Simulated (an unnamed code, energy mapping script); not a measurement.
**MnPd: exchange couplings from total energies**

Wanted: the magnetic order of MnPd, its couplings and an estimate of its ordering temperature, by PBEsol.

Calculated with the unnamed code; PBEsol; plane waves, collinear spin, no spin–orbit coupling.

**Measured values to reproduce.**

For MnPd, L1_0 (CuAu-I type) (bulk crystal), “Crystal and magnetic structure of antiferromagnetic Mn2PtPd” (2020, arxiv:2003.11569) quotes earlier work: ordering temperature (Neel temperature) 780 K [literature value quoted for comparison; sample details not given].

In doubt: warnings of the run leave room for a lower electronic state (steps 2, 6), so energies may not be the lowest and differences between runs may mislead.

### Step 1. Starting point

The structure is tetragonal, space group P4/mmm (No. 123). Conventional cell: a = 2.877 Å, b = 2.877 Å, c = 3.585 Å, α = 90.00°, β = 90.00°, γ = 90.00°. Mn has 8 Pd at 2.71 Å and 4 Mn at 2.88 Å nearest. Pd has 8 Mn at 2.71 Å and 4 Pd at 2.88 Å nearest. Farther neighbours are not listed.

No correction acts on the open shell here, which makes this the cheap baseline.

### Step 2. Parallel start in cell A (4 atoms)

Each cell gets its own parallel run on the same mesh, so that most of the mesh error cancels in the differences.

The input, input.yaml:

```yaml
crystal:
  lattice:
    - [2.877, 2.877, 0.0]
    - [2.877, -2.877, 0.0]
    - [-2.877, 0.0, -3.585]
  atoms:
    - { symbol: Mn, position: [0.0, 0.0, 0.0], spin: 3.5 }
    - { symbol: Mn, position: [0.5, 0.5, 0.0], spin: 3.5 }
    - { symbol: Pd, position: [0.25, 0.75, 0.5] }
    - { symbol: Pd, position: [0.75, 0.25, 0.5] }
magnetization:
  spin_polarized: true
kpoints:
  mp_grid: { grid: [11, 11, 11] }
hamiltonian:
  xc: pbesol
scf:
  occupations: { method: fermi_dirac, width: 0.1 }
output:
  eigenvalues: true
```

On the command line:

```bash
$ dft run input.yaml --threads 4 --pin off --max-ram 8192MiB --backend cpu --events-out ev --progress --plain --runs-dir out
```

Numbers of over 12 decimals in the logs are rounded to 6 here.

Output:

```text
Engine: dft, aarch64-unknown-linux-gnu
Pseudopotentials: kind: paw
Pseudopotential: Mn, paw, valence charge 15, recommended cutoff 420 eV (normal), Mn.paw
Pseudopotential: Pd, paw, valence charge 18, recommended cutoff 420 eV (normal), Pd.paw
Functional definition: PBEsol
  exchange = pbesol_x
  correlation = pbesol_c
Crystal: 4 atoms, lattice volume = 59.347 Å³
Basis set: ecut = 420 eV, 1175 PW (Γ)
Bands: 44, of which v1, the nominal top of the filled ones, is band 33 counted from 1 (32 counted from 0)
Symmetry: 32 space group operations
Space group: P4/mmm (ITA 123), of the structure as read, at distance tolerance 3.9e-5 Å
Magnetic group: BNS 123.339 (UNI 999), of the structure as read, at distance tolerance 3.9e-5 Å
k-points: 126 of 1331
Non-local potential: Mn, projectors of the file, l = 0: 3, l = 1: 2, l = 2: 3, l = 3: 1
Non-local potential: Pd, projectors of the file, l = 0: 2, l = 1: 2, l = 2: 2, l = 3: 1
PAW form: soft (Blöchl's): semilocal exchange-correlation on the pseudo side does not see the compensation charge
PAW frozen core: Mn, regenerated for the run's functional, and the local potential with it (the file was generated under x = pbe(κ = 0.804, μ = 0.219515), c = pbe(β = 0.066725))
PAW frozen core: Pd, regenerated for the run's functional, and the local potential with it (the file was generated under x = pbe(κ = 0.804, μ = 0.219515), c = pbe(β = 0.066725))
PAW one-centre angular grid: Mn, 590 points (default); XC on 64 Gauss nodes
PAW one-centre angular grid: Pd, 590 points (default); XC on 64 Gauss nodes
Initial density: superposition of atomic densities (chi_scale 0.1, normalization cell)
Starting moments: Σ|m| = 7 μB on 2 of 4 sites
Initial wavefunctions: pseudopotential atomic-orbital guess
Functional: x = pbesol(κ = 0.804, μ = 0.123457), c = pbesol(β = 0.046)
SCF iter   1: F=—  HF=-21555.341693 eV  |F-HF|=—  |Δ(HF+E_count)|=         —  Δρ=1.31e-1 (↑1.11e-1 ↓1.31e-1)  dr2=5.08e1  dr2_m=1.27e-1  M=6.567 μB ∫|m|=6.702 μB  β_m=0.30  ethr=3.10e-3  ⟨swp⟩=5.4  Hψ=35477  notcnv=0  defer=49
Mixer restart at iter 1: flushing history
preconditioner: auto → Kerker (q_TF=auto, 2.777 Å⁻¹)  [metal: Δε(μ)=0.001 eV  Ē_g=6.902 eV  σ=0.100 eV  W_gap=0.00  n_scr=14 (ndim 8)  ℏωp=28.1 eV  f_vac=0.000  D(μ)=6.06/eV (n_scr^D=68)]
spin=Collinear: Kerker preconditioning applied to the charge; magnetization (m = ρ↑ − ρ↓) channel mixes plain (no charge-response kernel on spin).
SCF iter   2: F=—  HF=-21551.655827 eV  |F-HF|=—  |Δ(HF+E_count)|=    3.69e0  Δρ=6.15e-2 (↑3.97e-2 ↓6.15e-2)  dr2=5.06e0  dr2_m=6.80e-1  M=8.158 μB ∫|m|=8.238 μB  β_m=0.36  ethr=3.10e-3  ⟨swp⟩=3.0  Hψ=23482  notcnv=0  defer=238
SCF iter   3: F=—  HF=-21551.123265 eV  |F-HF|=—  |Δ(HF+E_count)|=   5.33e-1  Δρ=3.42e-2 (↑3.42e-2 ↓3.34e-2)  dr2=4.53e-1  dr2_m=5.04e-1  M=8.547 μB ∫|m|=8.648 μB  β_m=0.62  ethr=3.10e-3  ⟨swp⟩=2.1  Hψ=17927  notcnv=0  defer=287
SCF iter   4: F=—  HF=-21551.065827 eV  |F-HF|=—  |Δ(HF+E_count)|=   5.74e-2  Δρ=1.01e-2 (↑1.01e-2 ↓8.28e-3)  dr2=1.12e-1  dr2_m=3.10e-3  M=8.614 μB ∫|m|=8.750 μB  β_m=0.55  ethr=6.86e-4  ⟨swp⟩=2.7  Hψ=20028  notcnv=0  defer=301
SCF iter   5: F=—  HF=-21551.040884 eV  |F-HF|=—  |Δ(HF+E_count)|=         —  Δρ=3.54e-3 (↑2.34e-3 ↓3.54e-3)  dr2=5.11e-3  dr2_m=3.58e-3  M=8.652 μB ∫|m|=8.797 μB  β_m=0.55  ethr=1.69e-4  ⟨swp⟩=2.0  Hψ=20646  notcnv=0  defer=329
Mixer restart at iter 5: flushing history
SCF iter   6: F=—  HF=-21551.045393 eV  |F-HF|=—  |Δ(HF+E_count)|=   4.51e-3  Δρ=2.32e-3 (↑1.74e-3 ↓2.32e-3)  dr2=2.18e-3  dr2_m=1.49e-3  M=8.664 μB ∫|m|=8.811 μB  β_m=0.78  ethr=7.74e-6  ⟨swp⟩=1.6  Hψ=13326  notcnv=0  defer=329
SCF iter   7: F=—  HF=-21551.051430 eV  |F-HF|=—  |Δ(HF+E_count)|=   6.04e-3  Δρ=1.43e-3 (↑7.59e-4 ↓1.43e-3)  dr2=1.25e-3  dr2_m=4.89e-4  M=8.674 μB ∫|m|=8.823 μB  β_m=0.89  ethr=3.30e-6  ⟨swp⟩=2.4  Hψ=17723  notcnv=0  defer=329
SCF iter   8: F=—  HF=-21551.052281 eV  |F-HF|=—  |Δ(HF+E_count)|=   8.52e-4  Δρ=2.40e-4 (↑2.40e-4 ↓2.28e-4)  dr2=1.47e-4  dr2_m=9.26e-6  M=8.680 μB ∫|m|=8.830 μB  β_m=0.94  ethr=1.90e-6  ⟨swp⟩=2.0  Hψ=15396  notcnv=0  defer=329
SCF iter   9: F=—  HF=-21551.052279 eV  |F-HF|=—  |Δ(HF+E_count)|=   2.47e-6  Δρ=1.77e-4 (↑1.04e-4 ↓1.77e-4)  dr2=4.22e-5  dr2_m=1.43e-6  M=8.679 μB ∫|m|=8.829 μB  β_m=0.97  ethr=2.23e-7  ⟨swp⟩=2.0  Hψ=14695  notcnv=0  defer=329
SCF iter  10: F=—  HF=-21551.052292 eV  |F-HF|=—  |Δ(HF+E_count)|=   1.34e-5  Δρ=1.48e-4 (↑1.48e-4 ↓4.00e-5)  dr2=8.13e-6  dr2_m=3.20e-6  M=8.678 μB ∫|m|=8.828 μB  β_m=0.71  ethr=6.39e-8  ⟨swp⟩=2.0  Hψ=16955  notcnv=0  defer=329
SCF iter  11: F=—  HF=-21551.052287 eV  |F-HF|=—  |Δ(HF+E_count)|=   5.43e-6  Δρ=2.82e-5 (↑2.82e-5 ↓1.25e-5)  dr2=7.47e-7  dr2_m=6.72e-8  M=8.678 μB ∫|m|=8.829 μB  β_m=0.86  ethr=1.23e-8  ⟨swp⟩=2.0  Hψ=16945  notcnv=0  defer=329
SCF iter  12: F=—  HF=-21551.052287 eV  |F-HF|=—  |Δ(HF+E_count)|=   1.09e-7  Δρ=5.02e-6 (↑5.02e-6 ↓3.76e-6)  dr2=2.45e-8  dr2_m=3.99e-9  M=8.679 μB ∫|m|=8.829 μB  β_m=0.93  ethr=1.13e-9  ⟨swp⟩=2.2  Hψ=15909  notcnv=0  defer=329
SCF iter  13: F=-21551.052286 eV  HF=-21551.052287 eV  |F-HF|=1.57e-8  |Δ(HF+E_count)|=   1.99e-9  Δρ=2.97e-6 (↑1.48e-6 ↓2.97e-6)  dr2=1.75e-8  dr2_m=3.41e-10  M=8.679 μB ∫|m|=8.829 μB  ethr=3.72e-11  ⟨swp⟩=6.2  Hψ=34104  notcnv=0
SCF 1 converged in 13 iterations: F = -21551.052286 eV  dr2 = 1.75e-8
  greatest PAW one-centre occupation: 1.002 electrons in one spin orbital (limit 2), on the Mn atom at site 1 (counted from 0), in its partial waves of l = 1
WARN: an SCF from antiferromagnetic starting moments (-3.93, 3.93, 0.00, 0.00 Bohr magnetons, atom by atom) was not made, by what the run has read of turns of its moments that order reads lower: the deck asks for what bars it, or types moments that do (magnetization.spin_polarized, in the input reference, names some of the keys), or the run goes by scf.lower_state_search: light, the default, which as a rule tries one only behind a close that has lost an order of both signs, or on which an open d or half-filled 4f shell of a PAW file has lost a moment that was set nearer to Hund's than to what is left; [rest of the remark cut]
SCF converged after 13 iterations
Magnetization: 8.6785 μB (37.3393 up, 28.6607 down)
Absolute magnetization: 8.8291 μB (∫|ρ↑−ρ↓|, with the PAW one-centre terms)
Spin contamination: 0.1760 ħ² per cell (⟨S²⟩ above its minimum at these occupations)
Per-site moments (μB) at R_I (Å): [(3.862539, 1.118447), (3.862539, 1.118447), (0.355363, 1.118447), (0.355363, 1.118447)]
Free energy (F): -21551.052286 eV
Harris-Foulkes:  -21551.052287 eV  (|F-HF|=1.57e-8)
Internal energy: -21550.984838 eV  (E = F + TS)
E sigma→0 (E₀):  -21551.018562 eV
Entropy (-TS):   -0.067449 eV (-16.862 meV/atom)
Fermi energy:    17.287295 eV
--- Per-component energies (eV) ---
  E_band       = -788.917702
  E_kinetic    = 1627.643969
  E_local      = -7389.342288  (includes V_loc(G=0)·N_el)
  E_nonlocal   = 936.142165
  E_hartree    = 3005.045184
  E_xc         = -558.225076
  E_vxc        = -708.656909  (∫ρ·V_xc dr)
  E_paw        = -9917.416879  (= ΣΔE_a)
  E_vpaw       = -1264.797381  (= ΣTr[D̂ρ^β])
  E_aug_tail   = 0.000387  (compensation charges beyond the density's cutoff)
  E_ewald      = -9255.776648
  E_core_change = 0.944349  (= ΣΔE_core)
  E_smearing   = -0.067449  (= −TS)
  E_closure    = -0.000000  (closes the sum)
  Σ components = -21551.052286   (vs F -21551.052286, Δ=0.00e0)
--- Band table (eV; the first three rows and the last of 252) ---
  k-point 0 ↑: bands = [... 29 lower, 15.4199, 15.5920, 15.8184, 16.1919, 16.4231, 16.4494, 16.7264, 16.7264, ... 7 higher]
  k-point 1 ↑: bands = [... 29 lower, 15.5563, 15.6632, 15.7859, 16.1916, 16.4183, 16.4225, 16.6341, 16.6341, ... 7 higher]
  k-point 2 ↑: bands = [... 29 lower, 15.6926, 15.8270, 15.8310, 16.1907, 16.3281, 16.3831, 16.3831, 16.4209, ... 7 higher]
  k-point 125 ↓: bands = [... 29 lower, 17.4995, 17.5099, 17.6800, 18.1846, 18.5147, 18.5813, 19.1599, 19.6233, ... 7 higher]
```

Elapsed: 14 s, on 4 threads of Arm Neoverse V1, shared host; peak memory 0.74 GiB.

Reading the cycles: dr2 is the Hartree energy of the density residual (eV), the measure of convergence; HF is the Harris–Foulkes estimate of the energy, which meets the free energy F at convergence.

Spin moment in the sphere by atom:

```csv
atom,spin moment in the sphere (μB)
Mn1,3.86
Mn2,3.86
Pd3,0.36
Pd4,0.36
```

The run ends ferromagnetic.

### Step 3. Compensated +− start in cell A (4 atoms)

This order reverses 4 of the 4 neighbours at 2.88 Å, 2 of the 2 neighbours at 3.58 Å and 0 of the 4 neighbours at 4.07 Å, counted for an average magnetic atom.

input.yaml: that of step 2 with these lines changed.

```diff
@@ -7,3 +7,3 @@
     - { symbol: Mn, position: [0.0, 0.0, 0.0], spin: 3.5 }
-    - { symbol: Mn, position: [0.5, 0.5, 0.0], spin: 3.5 }
+    - { symbol: Mn, position: [0.5, 0.5, 0.0], spin: -3.5 }
     - { symbol: Pd, position: [0.25, 0.75, 0.5] }
```

Output:

```text
[...]
Crystal: 4 atoms, lattice volume = 59.347 Å³
Basis set: ecut = 420 eV, 1175 PW (Γ)
Bands: 44, of which v1, the nominal top of the filled ones, is band 33 counted from 1 (32 counted from 0)
Symmetry: 16 space group operations
[...]
k-points: 126 of 1331
[...]
Starting moments: Σ|m| = 7 μB on 2 of 4 sites
Starting magnetic order: antiferromagnet; a translation exchanges its spin sublattices: spin-degenerate at every k-point
[...]
SCF iter   1: F=—  HF=-21555.902485 eV  |F-HF|=—  |Δ(HF+E_count)|=         —  Δρ=1.19e-1 (↑1.19e-1 ↓1.19e-1)  dr2=4.92e1  dr2_m=6.45e-2  M=0.000 μB ∫|m|=6.586 μB  β_m=0.30  ethr=3.10e-3  ⟨swp⟩=5.2  Hψ=17493  notcnv=0  defer=68
[...]
SCF iter  11: F=-21551.409232 eV  HF=-21551.409232 eV  |F-HF|=1.94e-8  |Δ(HF+E_count)|=   9.81e-9  Δρ=2.95e-6 (↑2.95e-6 ↓2.95e-6)  dr2=2.31e-8  dr2_m=4.62e-11  M=0.000 μB ∫|m|=8.040 μB  ethr=6.84e-11  ⟨swp⟩=6.5  Hψ=17168  notcnv=0
SCF 1 converged in 11 iterations: F = -21551.409232 eV  dr2 = 2.31e-8
[...]
SCF converged after 11 iterations
Magnetization: 0.0000 μB (33.0000 up, 33.0000 down)
Absolute magnetization: 8.0657 μB (∫|ρ↑−ρ↓|, with the PAW one-centre terms)
[...]
Per-site moments (μB) at R_I (Å): [(3.796203, 1.118447), (-3.796203, 1.118447), (-4.667078236424623e-17, 1.118447), (4.6670782364246224e-17, 1.118447)]
Free energy (F): -21551.409232 eV
[...]
Internal energy: -21551.352117 eV  (E = F + TS)
E sigma→0 (E₀):  -21551.380674 eV
Entropy (-TS):   -0.057115 eV (-14.279 meV/atom)
Fermi energy:    17.229781 eV
[...]
--- Band table (eV; the first three rows and the last of 252) ---
  k-point 0 ↑: bands = [... 29 lower, 15.6926, 15.7072, 16.6477, 18.2746, 18.5182, 18.5182, 18.9266, 19.0188, ... 7 higher]
  k-point 1 ↑: bands = [... 29 lower, 15.7181, 15.8530, 16.6471, 18.3054, 18.4479, 18.4479, 18.8892, 19.0047, ... 7 higher]
  k-point 2 ↑: bands = [... 29 lower, 15.7325, 16.0485, 16.6454, 18.2823, 18.2823, 18.3863, 18.6306, 18.9680, ... 7 higher]
  k-point 125 ↓: bands = [... 29 lower, 15.7820, 15.9178, 16.1534, 17.0702, 17.3576, 18.1351, 18.2745, 18.7785, ... 7 higher]
```

Run time: 8.2 s. Hardware: 4 threads; peak memory 0.72 GiB.

Spin moment in the sphere by atom:

```csv
atom,spin moment in the sphere (μB)
Mn1,3.80
Mn2,-3.80
Pd3,0.00
Pd4,0.00
```

The run ends antiferromagnetic, 181.06 meV a magnetic atom below the parallel order of its cell (energies taken at zero occupation width, not the printed F).

### Step 4. Run 3 (parallel; cell B, 4 atoms)

The parallel order again, as the reference for this cell.

This run holds the same structure in another cell (a 4.069 → 2.877 Å, b 4.069 → 2.877 Å, c 4.597 → 7.170 Å, α 116.3 → 90.0°, β 116.3 → 90.0°).

input.yaml, the sections that differ from step 3:

```yaml
crystal:
  lattice:
    - [2.877, 0.0, 0.0]
    - [0.0, 2.877, 0.0]
    - [0.0, 0.0, 7.17]
  atoms:
    - { symbol: Mn, position: [0.0, 0.0, 0.0], spin: 3.5 }
    - { symbol: Mn, position: [0.0, 0.0, 0.5], spin: 3.5 }
    - { symbol: Pd, position: [0.5, 0.5, 0.25] }
    - { symbol: Pd, position: [0.5, 0.5, 0.75] }
kpoints:
  mp_grid: { grid: [13, 13, 6] }
# magnetization, hamiltonian, scf, output: as in step 3
```

Output:

```text
[...]
Crystal: 4 atoms, lattice volume = 59.347 Å³
Basis set: ecut = 420 eV, 1155 PW (Γ)
Bands: 44, of which v1, the nominal top of the filled ones, is band 33 counted from 1 (32 counted from 0)
Symmetry: 32 space group operations
[...]
k-points: 112 of 1014
[...]
Starting moments: Σ|m| = 7 μB on 2 of 4 sites
[...]
k-point 0 ↑: bands = [... 29 lower, 15.2841, 15.2841, 15.3914, 15.5534, 15.6635, 15.7524, 15.8162, 16.4474, ... 7 higher]
  k-point 1 ↑: bands = [... 29 lower, 15.3653, 15.4574, 15.4574, 15.5215, 15.7889, 15.8983, 15.9656, 16.4212, ... 7 higher]
  k-point 2 ↑: bands = [... 29 lower, 15.3586, 15.4556, 15.7097, 15.7811, 15.7811, 16.0718, 16.3450, 16.4315, ... 7 higher]
  k-point 111 ↓: bands = [... 29 lower, 17.6246, 17.6687, 17.6687, 19.5839, 19.5839, 20.1746, 20.1746, 21.8723, ... 7 higher]
[key lines of the parts left out:]
SCF converged after 13 iterations
Magnetization: 8.6713 μB (37.3356 up, 28.6644 down)
Free energy (F): -21551.052101 eV
Fermi energy:    17.281993 eV
```

It took 13 s on 4 threads; peak memory 0.69 GiB; 46 s of CPU time.

The run ends ferromagnetic. For each magnetic atom its energy differs from the parallel run of the first cell by 0.15 meV, an error that one common reference would have brought in.

### Step 5. Run 4 (compensated +−; cell B, 4 atoms)

This order reverses 0 of the 4 neighbours at 2.88 Å, 2 of the 2 neighbours at 3.58 Å and 0 of the 4 neighbours at 4.07 Å, counted for an average magnetic atom.

input.yaml: that of step 4 with these lines changed.

```diff
@@ -7,3 +7,3 @@
     - { symbol: Mn, position: [0.0, 0.0, 0.0], spin: 3.5 }
-    - { symbol: Mn, position: [0.0, 0.0, 0.5], spin: 3.5 }
+    - { symbol: Mn, position: [0.0, 0.0, 0.5], spin: -3.5 }
     - { symbol: Pd, position: [0.5, 0.5, 0.25] }
```

Output:

```text
[...]
Crystal: 4 atoms, lattice volume = 59.347 Å³
Basis set: ecut = 420 eV, 1155 PW (Γ)
Bands: 44, of which v1, the nominal top of the filled ones, is band 33 counted from 1 (32 counted from 0)
Symmetry: 16 space group operations
[...]
k-points: 112 of 1014
[...]
Starting moments: Σ|m| = 7 μB on 2 of 4 sites
[...]
k-point 0 ↑: bands = [... 29 lower, 15.7624, 15.7823, 16.0804, 16.0804, 16.2324, 17.4993, 18.8283, 19.2838, ... 7 higher]
  k-point 1 ↑: bands = [... 29 lower, 15.7654, 16.0624, 16.1040, 16.1040, 16.2438, 17.4919, 18.8104, 19.2568, ... 7 higher]
  k-point 2 ↑: bands = [... 29 lower, 15.7325, 16.1507, 16.1507, 16.2648, 16.8824, 17.4769, 18.6971, 19.2026, ... 7 higher]
  k-point 111 ↓: bands = [... 29 lower, 16.4180, 16.5895, 17.1471, 17.5194, 17.5355, 19.5752, 20.1113, 20.9835, ... 7 higher]
[key lines of the parts left out:]
SCF converged after 12 iterations
Magnetization: 0.0000 μB (33.0000 up, 33.0000 down)
Free energy (F): -21551.025245 eV
Fermi energy:    17.306482 eV
```

Wall time 9 s (4 threads); peak memory 0.68 GiB.

The run ends antiferromagnetic, 20.25 meV a magnetic atom above the parallel order of its cell (energies taken at zero occupation width, not the printed F).

### Step 6. Run 5 (parallel; cell C, 4 atoms)

The parallel order again, as the reference for this cell.

This run holds the same structure in another cell (b 2.877 → 3.585 Å, c 7.170 → 5.754 Å).

input.yaml, the sections that differ from step 5:

```yaml
crystal:
  lattice:
    - [-2.877, 0.0, 0.0]
    - [0.0, 0.0, -3.585]
    - [0.0, -5.754, 0.0]
  atoms:
    - { symbol: Mn, position: [0.0, 0.0, 0.5], spin: 3.5 }
    - { symbol: Mn, position: [0.0, 0.0, 0.0], spin: 3.5 }
    - { symbol: Pd, position: [0.5, 0.5, 0.25] }
    - { symbol: Pd, position: [0.5, 0.5, 0.75] }
kpoints:
  mp_grid: { grid: [13, 11, 7] }
# magnetization, hamiltonian, scf, output: as in step 5
```

Output:

```text
[...]
Crystal: 4 atoms, lattice volume = 59.347 Å³
Basis set: ecut = 420 eV, 1157 PW (Γ)
Bands: 44, of which v1, the nominal top of the filled ones, is band 33 counted from 1 (32 counted from 0)
Symmetry: 16 space group operations
[...]
k-points: 168 of 1001
[...]
Starting moments: Σ|m| = 7 μB on 2 of 4 sites
[...]
k-point 0 ↑: bands = [... 29 lower, 15.0286, 15.0952, 15.1845, 15.5235, 15.8173, 16.4505, 16.7253, 16.7263, ... 7 higher]
  k-point 1 ↑: bands = [... 29 lower, 15.0045, 15.0101, 15.1568, 15.6997, 15.8018, 16.3727, 16.5214, 16.6923, ... 7 higher]
  k-point 2 ↑: bands = [... 29 lower, 14.8847, 14.9386, 15.3294, 15.7745, 15.9666, 16.0521, 16.1633, 16.3369, ... 7 higher]
  k-point 167 ↓: bands = [... 29 lower, 16.9538, 17.7083, 17.8112, 18.7240, 19.0822, 19.8205, 19.8367, 21.1576, ... 7 higher]
[key lines of the parts left out:]
SCF converged after 13 iterations
Magnetization: 8.6786 μB (37.3393 up, 28.6607 down)
Free energy (F): -21551.052650 eV
Fermi energy:    17.285933 eV
```

Run time: 20 s. Hardware: 4 threads; peak memory 0.86 GiB; 76 s of CPU time.

The run ends ferromagnetic. For each magnetic atom its energy differs from the parallel run of the first cell by -0.25 meV, an error that one common reference would have brought in.

### Step 7. Run 6 (compensated +−; cell C, 4 atoms)

This order reverses 2 of the 4 neighbours at 2.88 Å, 0 of the 2 neighbours at 3.58 Å and 4 of the 4 neighbours at 4.07 Å, counted for an average magnetic atom.

input.yaml: that of step 6 with these lines changed.

```diff
@@ -7,3 +7,3 @@
     - { symbol: Mn, position: [0.0, 0.0, 0.5], spin: 3.5 }
-    - { symbol: Mn, position: [0.0, 0.0, 0.0], spin: 3.5 }
+    - { symbol: Mn, position: [0.0, 0.0, 0.0], spin: -3.5 }
     - { symbol: Pd, position: [0.5, 0.5, 0.25] }
```

Output:

```text
[...]
Crystal: 4 atoms, lattice volume = 59.347 Å³
Basis set: ecut = 420 eV, 1157 PW (Γ)
Bands: 44, of which v1, the nominal top of the filled ones, is band 33 counted from 1 (32 counted from 0)
Symmetry: 8 space group operations
[...]
k-points: 168 of 1001
[...]
Starting moments: Σ|m| = 7 μB on 2 of 4 sites
[...]
k-point 0 ↑: bands = [... 29 lower, 15.5009, 15.9671, 15.9677, 16.2232, 18.0316, 18.2231, 18.7882, 19.1352, ... 7 higher]
  k-point 1 ↑: bands = [... 29 lower, 15.4661, 15.9288, 15.9381, 16.2568, 17.8994, 18.4117, 18.5912, 19.1067, ... 7 higher]
  k-point 2 ↑: bands = [... 29 lower, 15.3817, 15.8323, 15.9047, 16.3243, 17.8006, 18.2550, 18.5442, 19.0441, ... 7 higher]
  k-point 167 ↓: bands = [... 29 lower, 15.9613, 16.1671, 16.5111, 17.0725, 17.4416, 18.7405, 19.7063, 20.2448, ... 7 higher]
[key lines of the parts left out:]
SCF converged after 11 iterations
Magnetization: 0.0000 μB (33.0000 up, 33.0000 down)
Free energy (F): -21551.308906 eV
Fermi energy:    17.232625 eV
```

Elapsed: 11 s, on 4 threads; peak memory 0.82 GiB.

The run ends antiferromagnetic, 131.03 meV a magnetic atom below the parallel order of its cell (energies taken at zero occupation width, not the printed F).

(Continued in part 2 of 2.)

[Logs and program files are shortened in this print: banners, set-up blocks, solver, clock and traceback lines can be left out without a mark of their own.]

[Logs are printed without paths, hosts, clocks, repeated set-up lines and the standing remarks that a program may print on its own settings, such as how far it seeks lower states.]

[Hosts, paths, dates, database ids (printed as entryN), source tags and the programs' standing remarks are cut or masked in the printed files.]

[Where a cell is said to come from a database of computed structures, the database is the Materials Project.]
